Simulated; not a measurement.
# TePb (Fm-3m): mode 4 T1u against carriers, fitted and tested on a withheld row

System: TePb (Fm-3m), 1 Te and 1 Pb in the cell. Cell as run: a = 4.512, b = 4.512, c = 4.512 Å, angles 60.0, 60.0, 60.0°, 2 atoms. From the study “TePb (Fm-3m): zone-centre modes against carrier density”.

Method: DFT LDA, scalar-relativistic, plane waves, PAW; PAW set soft_1. Settings shared by all rows: cutoff 420 eV. At 2 and 10 × 10²⁰ cm⁻³ the coarser mesh moves the optical modes by up to 0.05 cm⁻¹, a measure of the error left by the mesh there. The response is adiabatic: the carriers follow the ions at once. Where they cannot, as for a zone-centre mode faster than their scattering, measured shifts differ, and line shapes are not given here. The background stands for dopants without their size, scattering or local bonds, and the cell is that of the neutral crystal, although carriers also change the volume at rest, which would shift the modes as well. In a polar crystal the carriers also screen the field of the longitudinal modes, often the largest effect; only modes without that field are treated here.

Electrons count positive and holes negative; without the LO-TO term; modes are tracked from the neutral crystal by their patterns, and those within 0.3 cm⁻¹ of each other stand once; the cell of the neutral crystal is kept and the atoms are relaxed where symmetry leaves them free; all runs use 30×30×30 k points and Fermi-Dirac smearing of 0.03 eV.

The table, with one value held back:

```csv
carriers (10²⁰ cm⁻³),mode 4 T1u (cm⁻¹)
0,47.50
1,48.53
2,49.28
4,50.50
6,?
10,53.75
15,56.29
```

Choose a law, fit it, and give the withheld mode 4 T1u (carriers = 6 10²⁰ cm⁻³).

**Law.** No simple law fixes the shift; it is smooth in the density once the band edge is well sampled, so an empirical parabola is fitted to the doped rows. In symbols, ω = c0 + c1 x + c2 x², x in 10²⁰ cm⁻³, with mode 4 T1u in cm⁻¹.

**Fit.** Least squares on 5 rows gives c0 = 47.9623, c1 = 0.64511 and c2 = -0.0060839.

```csv
carriers (10²⁰ cm⁻³),computed,fit,computed − fit
1,48.53,48.601,-0.071
2,49.28,49.228,0.052
4,50.50,50.445,0.055
10,53.75,53.805,-0.055
15,56.29,56.270,0.020
```

At x = 4 the slope c1 + 2 c2 x is 0.596 cm⁻¹ for each 10²⁰ cm⁻³.

**Prediction.** At carriers = 6 10²⁰ cm⁻³ the law predicts 51.614 cm⁻¹. The computed value is 51.62 cm⁻¹, within one unit of its last digit of the prediction. The row lies between fitted rows, so this is an interpolation. The miss is of the size of the rounding of the printed values.

Wall times in the study that this comes from, which may hold more runs than are used here (LDA, TePb, 2 atoms, cutoff 420 eV), all on 8 threads of Intel Xeon at 2.70GHz, shared host:

| run | charge | k-mesh | runs | wall time |
| --- | --- | --- | --- | --- |
| cell relaxation | 0 | 8×8×8 to 12×12×12 | 3 | 3 to 4.7 s each |
| SCF | -0.097397 to 0 | 30×30×30 | 7 | 7 to 10 s each |
| DFPT phonons | -0.097397 to 0 | 24×24×24 to 30×30×30 | 9 | 61 s to 2.4 min each |

[Logs are printed without paths, hosts, clocks, repeated set-up lines and the standing remarks that a program may print on its own settings, such as how far it seeks lower states.]

[Hosts, paths, dates, database ids (printed as entryN), source tags and the programs' standing remarks are cut or masked in the printed files.]
